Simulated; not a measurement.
# Se_O in SrO (Fm-3m), charge 0, part 2 of 2

Wanted: the geometry of Se_O at charge 0 in SrO (Fm-3m), and the states that it brings. We take a cell of 54 host atoms with 1 O taken out and 1 Se put in.

Plane-wave PAW DFT, r2SCAN; relaxation and single points of a defect supercell.

So far: Set-up; Geometry, r2SCAN.

### 3. Single point on the relaxed structure

Level of this step: plane-wave PAW DFT, r2SCAN; single point of a neutral defect supercell on the structure relaxed with r2SCAN; PAW set soft_1.

Defect states can disperse in a cell of this size, so the energy is taken again at a 2×2×2 shifted mesh, on the relaxed structure. This run also reports how far each state near the gap is spread.

The sampling is now a 2×2×2 shifted mesh.

q0.point/input.yaml reads:

```yaml
crystal:
  checkpoint: "../q0.relax.run"
  host: checkpoint
basis:
  ecutwfc: 500
  xc_grid: 2
hamiltonian:
  xc: r2scan
  pseudopotentials: { kind: paw, paw: { folder: soft_1 } }
kpoints:
  mp_grid: { grid: [2, 2, 2], shift: [0.5, 0.5, 0.5] }
scf:
  occupations: { method: fermi_dirac, width: 0.01 }
  max_iter: 100
output:
  forces: true
  eigenvalues: true
  charged_corrections:
    epsilon: 3.86
    static_epsilon: 21.43
    defect_position: [0.666667, 0.666667, 0.333333]
  eigenstates: { localisation: true }
  populations: true
  band_densities: [{ bands: [v1, v1] }, { bands: [c1, c1] }]
  write_density: true
  write_potential: true
  volumetric_format: npy
  elf: true
checkpoint:
  read: "../q0.relax.run"
  write: "../q0.point.run"
  compress: false
  write_wavefunctions: false
  write_every: 100000
```

The run is started by

```
> dft run input.yaml --threads 4 --pin off --max-ram 15073MiB --backend cpu --events-out ev --progress --plain --runs-dir out
```

Numbers of over 12 decimals in the logs are rounded to 6 here.

What it wrote:

```text
[...]
Warning: at least one further symmetry operation maps every atom of the structure, as the run holds it, onto an atom to within 3.56e-5 (fractional), and is not used: no operation is sought that the atoms, as the run holds them, miss by more than 2.00e-5, [...]
crystal.checkpoint: the structure is that of <dir>, a `relax` run, at its step 5: its result, under r2scan at a charge of 0 e; 54 atoms read, 0 with a starting moment; crystal.structure_sha256 for this input is
[...]
Crystal: 54 atoms, lattice volume = 927.516 Å³
Basis set: ecut = 500 eV, 23505 PW (Γ), exchange–correlation on 160×160×160 points (8 copies of the dense FFT grid, shifted against one another)
Bands: 275, of which v1, the nominal top of the filled ones, is band 221 counted from 1 (220 counted from 0)
Symmetry: 1 space group operations
[...]
k-points: 4 of 8 (time reversal used)
[...]
SCF iter   1: F=—  HF=-116339.461615 eV  |F-HF|=—  |Δ(HF+E_count)|=         —  Δρ=6.18e-4  dr2=3.81e-3  dr2_τ=1.97e-4  ethr=5.03e-7  ⟨swp⟩=9.0  Hψ=10590  notcnv=0  defer=48
eigensolver tolerance schedule calibrated: the retry pair's looser diagonalisation under-reported the residual by θ = 0.42 (0.11/decade); [...]
[...]
SCF iter   2: F=—  HF=-116339.460780 eV  |F-HF|=—  |Δ(HF+E_count)|=   8.36e-4  Δρ=3.01e-4  dr2=4.14e-4  dr2_τ=1.48e-4  ethr=5.03e-7  ⟨swp⟩=2.0  Hψ=2036  notcnv=0  defer=68
[...]
SCF iter   6: F=-116339.462534 eV  HF=-116339.462534 eV  |F-HF|=1.65e-8  |Δ(HF+E_count)|=   1.46e-7  Δρ=2.91e-6  dr2=5.09e-8  dr2_τ=8.55e-9  ethr=1.88e-11  ⟨swp⟩=20.5  Hψ=10861  notcnv=0
SCF 1 converged in 6 iterations: F = -116339.462534 eV  dr2 = 5.09e-8
[...]
SCF converged after 6 iterations
Free energy (F): -116339.462534 eV
[...]
Internal energy: -116339.462534 eV  (E = F + TS)
E sigma→0 (E₀):  -116339.462534 eV
Fermi energy:    9.787641 eV
[...]
--- Forces (eV/Å), atoms counted from 1 ---
  atom   1  Sr    -0.00875951    -0.00931597     0.00133981
  atom   2  O     -0.00320242    -0.00360694    -0.00363139
  [... 24 atoms left out ...]
  atom  27  Sr    -0.00412661    -0.00486949    -0.00053938
  [... 3 atoms left out ...]
  atom  31  Sr    -0.00513963    -0.00070235    -0.00532903
  [... 1 atom left out ...]
  atom  33  Sr     0.00061343     0.00514468     0.00437037
  [... 2 atoms left out ...]
  atom  36  O      0.00115941    -0.00006441    -0.00105540
  [... 3 atoms left out ...]
  atom  40  O      0.00273024     0.00061424     0.00254079
  [... 2 atoms left out ...]
  atom  43  Sr    -0.00048686    -0.00478578    -0.00441818
  [... 1 atom left out ...]
  atom  45  Sr     0.00510071     0.00066748     0.00483786
  [... 3 atoms left out ...]
  atom  49  Sr     0.00467695     0.00548320     0.00046885
  [... 2 atoms left out ...]
  atom  52  Se    -0.00039529     0.00027858    -0.00023754
  [... 1 atom left out ...]
  atom  54  O      0.00258944     0.00290013     0.00044909
  max |Σ_I F_I| component: 3.22e-3 eV/Å
--- Band table (eV) ---
[...]
[... further k-points left out ...]
--- Löwdin populations: 54 sites ---
  site symbol       q [e]
     0     Sr      8.3309
     1      O      7.3854
  [... 24 atoms left out ...]
    26     Sr      8.3377
  [... 3 atoms left out ...]
    30     Sr      8.3377
  [... 1 atom left out ...]
    32     Sr      8.3377
  [... 2 atoms left out ...]
    35      O      7.3748
  [... 3 atoms left out ...]
    39      O      7.3746
  [... 2 atoms left out ...]
    42     Sr      8.3377
  [... 1 atom left out ...]
    44     Sr      8.3377
  [... 3 atoms left out ...]
    48     Sr      8.3377
  [... 2 atoms left out ...]
    51     Se     17.3604
  [... 1 atom left out ...]
    53      O      7.3746
  spilling = 0.017756 (of n_electrons = 442.000000)
--- Band densities, each state counted as filled ---
  window                                       electrons  max residual (eV)  cut levels
  bands: [v1, v1]                               2.000000             3.0e-9           1
  bands: [c1, c1]                               2.000000             1.7e-4           1
```

The job ended after 1.8 min (4 threads of Arm Neoverse V2, shared host; peak memory 5.8 GiB).

In the SCF lines HF is the Harris–Foulkes energy and dr2 the Hartree energy of the density residual, in eV; the loop may stop once dr2 is under the threshold and the program's other checks hold. Hψ counts applications of the Hamiltonian.

Under r2SCAN at a 2×2×2 shifted mesh the largest force component on this structure is 0.01 eV/Å.

States next to the filling edge at the first k-point, on the run's own zero (eigenstates.tsv). The participation number counts the atoms that a state is spread over, of 54; bands count from 0.

| spin | band | energy (eV) | occupation | participation | largest share on | share |
| --- | --- | --- | --- | --- | --- | --- |
| both | 215 | 7.542 | 2.00 | 21.6 | O4 | 0.08 |
| both | 216 | 7.605 | 2.00 | 19.4 | O26 | 0.07 |
| both | 217 | 7.605 | 2.00 | 19.3 | O6 | 0.07 |
| both | 218 | 7.820 | 2.00 | 5.9 | Se52 | 0.39 |
| both | 219 | 7.895 | 2.00 | 6.2 | Se52 | 0.37 |
| both | 220 | 7.896 | 2.00 | 6.2 | Se52 | 0.37 |
| both | 221 | 11.893 | 0.00 | 48.9 | Sr27 | 0.03 |
| both | 222 | 11.894 | 0.00 | 48.9 | Sr33 | 0.03 |
| both | 223 | 12.002 | 0.00 | 48.0 | Se52 | 0.03 |
| both | 224 | 12.364 | 0.00 | 47.6 | Sr27 | 0.03 |
| both | 225 | 12.365 | 0.00 | 47.6 | Sr31 | 0.03 |

Under r2SCAN at the first k-point of a 2×2×2 shifted mesh, the highest filled state is spread over 6 of 54 atoms, and the lowest empty one, 4.00 eV above it, is spread over 49 of 54 atoms.

Löwdin populations of the atoms near the centre, and their excess over far atoms of the same element, which can also hold differences between inequivalent host sites (the log counts sites from 0):

| atom | distance from the centre (Å) | electrons | excess |
| --- | --- | --- | --- |
| Se52 | 0.01 | 17.360 | - |
| Sr33 | 2.79 | 8.338 | 0.007 |
| Sr45 | 2.79 | 8.338 | 0.007 |
| Sr27 | 2.79 | 8.338 | 0.007 |
| Sr49 | 2.80 | 8.338 | 0.007 |
| Sr31 | 2.80 | 8.338 | 0.007 |
| Sr43 | 2.80 | 8.338 | 0.007 |
| O54 | 3.69 | 7.375 | -0.005 |

Smooth density of the highest filled band in the ac plane at fractional y = 0.667, through the centre, with atoms of O and Se within 0.45 Å of it.

Values in Å⁻³, 13 rows by 16 columns, each cell a mean:
```
0.05 0.02 0.00 0.00 0.00 0.00 0.00 0.00 0.00 0.00 0.01 0.01 0.00 0.00 0.00 0.00
0.00 0.01 0.00 0.00 0.00 0.00 0.00 0.00 0.00 0.00 0.00 0.00 0.00 0.00 0.00 0.00
0.00 0.00 0.00 0.00 0.00 0.00 0.00 0.00 0.00 0.00 0.00 0.00 0.00 0.00 0.00 0.00
0.00 0.00 0.00 0.00 0.04 0.02 0.00 0.00 0.00 0.00 0.01 0.01 0.00 0.00 0.00 0.00
0.00 0.00 0.00 0.00 0.01 0.05 0.03 0.00 0.00 0.00 0.02 0.01 0.00 0.00 0.00 0.00
0.00 0.00 0.00 0.00 0.00 0.00 0.01 0.00 0.00 0.00 0.00 0.00 0.00 0.00 0.00 0.00
0.00 0.00 0.00 0.00 0.00 0.00 0.00 0.00 0.02 0.03 0.01 0.00 0.00 0.00 0.00 0.00
0.00 0.00 0.00 0.00 0.00 0.00 0.00 0.00 0.03 0.10 0.07 0.01 0.00 0.00 0.00 0.00
0.02 0.00 0.00 0.00 0.01 0.02 0.01 0.00 0.01 0.05 0.00 0.03 0.03 0.00 0.00 0.01
0.00 0.00 0.00 0.00 0.00 0.00 0.00 0.00 0.00 0.00 0.03 0.10 0.08 0.02 0.00 0.00
0.00 0.00 0.00 0.00 0.00 0.00 0.00 0.00 0.00 0.00 0.00 0.02 0.03 0.01 0.00 0.00
0.00 0.00 0.00 0.00 0.00 0.00 0.00 0.00 0.00 0.00 0.00 0.00 0.00 0.00 0.00 0.01
0.02 0.00 0.00 0.00 0.00 0.00 0.00 0.00 0.00 0.00 0.02 0.01 0.00 0.00 0.01 0.05
```
Columns run along a (10.9 Å), rows up along c (10.9 Å). Atoms in or near the plane, at fractional coordinates: O at (0.00, 0.00), O at (0.00, 0.33), O at (0.00, 0.67), O at (0.33, 0.00), O at (0.33, 0.33), O at (0.33, 0.67), O at (0.67, 0.00), Se at (0.67, 0.33), O at (0.67, 0.67).

Smooth density of the lowest empty band in the ac plane at fractional y = 0.667, through the centre, with atoms of O and Se within 0.45 Å of it.

Ten steps, logarithmic in the rise over the least value, from '_' (0.28 × 1e-3 Å⁻³) to '@' (4.20 × 1e-3 Å⁻³), each cell a mean:
```
##++==++##%%%%##++**##**++++##%%%%##****####++++**%%%%%%##++**
++--==++##%%%%%%##**++----++**%%%%%%##**++++--==**%%@@@@@@##**
********##%%@@@@%%##********##%%%%@@@@%%##**++**##%%@@@@@@@@##
%%%%%%%%%%%%%%%%%%%%%%%%%%%%%%%%%%%%%%%%%%%%####%%%%%%@@@@@@%%
##%%%%@@@@%%%%########%%@@@@@@@@%%########%%%%@@@@%%%%########
**##%%@@@@%%##**++++**##%%@@@@@@%%**++==++**##%%@@@@%%**++==++
++++**%%%%%%##++--==**++**%%@@@@%%**====******##%%%%%%**++--==
%%**++**%%%%##**++**####++**%%%%%%**==**%%%%**++##%%%%##++++##
##++--++##%%%%##****##==::==##%%%%##**++####++++**%%%%%%**++**
++====++##@@@@@@%%**++--::++##%%@@@@%%**++====++**%%@@@@%%##++
********##@@@@@@@@%%##******##%%@@@@@@%%##**++**##%%@@@@@@%%##
%%%%%%%%%%%%@@@@@@@@%%%%%%%%%%%%%%@@@@@@%%%%####%%%%%%@@@@@@%%
##%%%%@@%%%%%%%%%%%%%%%%@@@@@@%%%%%%%%%%%%%%%%%%%%%%%%%%%%%%##
**##%%@@@@%%##**++++**##%%@@@@@@%%%%########%%%%%%%%##****++++
**++**%%%%%%##++--++++++**%%%%@@%%%%**++++**##%%%%%%##**====++
%%##++**##%%##++++##%%##++**##%%%%%%##++####**##%%%%%%##++++%%
##**==++##%%%%##++######++==**%%%%%%##****##==##%%%%%%%%**++**
++====++##%%%%%%##**++++==++**##%%%%%%####****##%%%%@@@@%%##++
##******##%%@@@@%%####****####%%%%%%%%%%%%%%%%%%%%%%@@@@@@%%##
%%%%%%%%%%%%%%%%%%%%%%%%%%%%%%%%%%%%%%%%%%%%%%@@%%%%%%@@@@%%%%
%%@@@@@@@@%%##########%%@@@@@@@@%%########%%@@@@@@@@%%%%######
**##@@@@@@%%##**++++++**%%@@@@@@%%**++==++**%%@@@@@@%%##++++++
++**##%%@@%%##++::++**++**%%@@@@%%**====**++++##%%%%%%**==__::
##**++##%%%%##++==**%%##++**##%%%%**++**%%%%++++##%%%%##++==**
```
Columns run along a (10.9 Å), rows up along c (10.9 Å). Atoms in or near the plane, at fractional coordinates: O at (0.00, 0.00), O at (0.00, 0.33), O at (0.00, 0.67), O at (0.33, 0.00), O at (0.33, 0.33), O at (0.33, 0.67), O at (0.67, 0.00), Se at (0.67, 0.33), O at (0.67, 0.67).

Electrostatic potential energy in the ac plane at fractional y = 0.667, through the centre, with atoms of O and Se within 0.45 Å of it. With pseudopotentials it is smooth inside the atoms' cores, unlike the true potential.

Ten even steps from '0' (-27 eV) to '9' (13 eV), each cell a mean:
```
0059999994103999999610289999983
6579999999767999999985699999999
9999999899999999989999999998899
9999999999999999999999999999999
9999999999999999999999999999999
9999999999999989999999999999999
5999999952379999998325999999952
0289999960017999998200499999940
0169999994104999999720289999983
7689999999878999999997799999999
9999998899999999999999999998899
9999999999999999999999999999999
9999999999999999999999999999999
9999999999999999986668999999999
4899999962489999974665799999952
0289999950017999985799569999950
0059999994004999997589758999983
7689999999768999999865558999999
9999999899999999999998789999999
9999999999999999999999999999999
9998999999999899999999999999999
9998899999999989999999999999999
5899999973479999998447999999963
0289999960017999998100599999940
```
Columns run along a (10.9 Å; values clipped at the 3rd and 97th percentile), rows up along c (10.9 Å). Atoms in or near the plane, at fractional coordinates: O at (0.00, 0.00), O at (0.00, 0.33), O at (0.00, 0.67), O at (0.33, 0.00), O at (0.33, 0.33), O at (0.33, 0.67), O at (0.67, 0.00), Se at (0.67, 0.33), O at (0.67, 0.67).

From the caveats of place-levels on the r2SCAN run of this state at a 2×2×2 shifted mesh, each cut to its opening words:

- charge 0: its alignment with the host at atomic sites is doubtful: the cell is too small to show whether the defect's potential has decayed: take a larger one

### 4. Outcome

```yaml
charge: 0
total_moment: none, the run has no spin polarisation
energy_gained_in_the_first_finished_relaxation_of_this_state_as_set_up: 2.80 eV, from the randomly displaced start
largest_displacement_from_the_ideal_sites: 0.21 Å
neighbours_of_se52: Sr 2.79, Sr 2.79, Sr 2.79, Sr 2.79, Sr 2.79, Sr 2.79 Å
move_of_se52_off_its_site: 0.00 Å
highest_filled_state_at_the_first_k_point: spread over 6 of 54 atoms
lowest_empty_state_at_the_first_k_point: 4.00 eV above it, spread over 49 of 54 atoms
```

At charge 0 the cell relaxes by 2.80 eV from its start (a figure that depends in part on that start) in its first finished relaxation; after the last one (r2SCAN) atoms stand up to 0.21 Å from the ideal sites; at the first k-point the highest filled state is spread over 6 of 54 atoms and the lowest empty one lies 4.00 eV above it. place-levels (r2SCAN) holds charge 0 at 0 μB, and puts (+1/0) at 0.00 eV (with band filling) and (0/−1) at 3.84 eV (with band filling) above the valence top, with a gap of 3.80 eV. The energy fell by 2.800 eV from the randomly displaced start; against the sites as typed, Sr49 ends farthest off, by 0.21 Å, once the mean shift is taken out. Limits: r2SCAN makes the gap too small and tends to spread out bound carriers.

[Logs are printed without paths, hosts, clocks, repeated set-up lines and the standing remarks that a program may print on its own settings, such as how far it seeks lower states.]

[Hosts, paths, dates, database ids (printed as entryN), source tags and the programs' standing remarks are cut or masked in the printed files.]

[A defect's name tells the site on which it was built; relaxed atoms can leave that site.]

[For some hosts the program warned that the k-mesh of the response run may be too coarse for force constants and the static dielectric constant; such warnings are not shown here.]
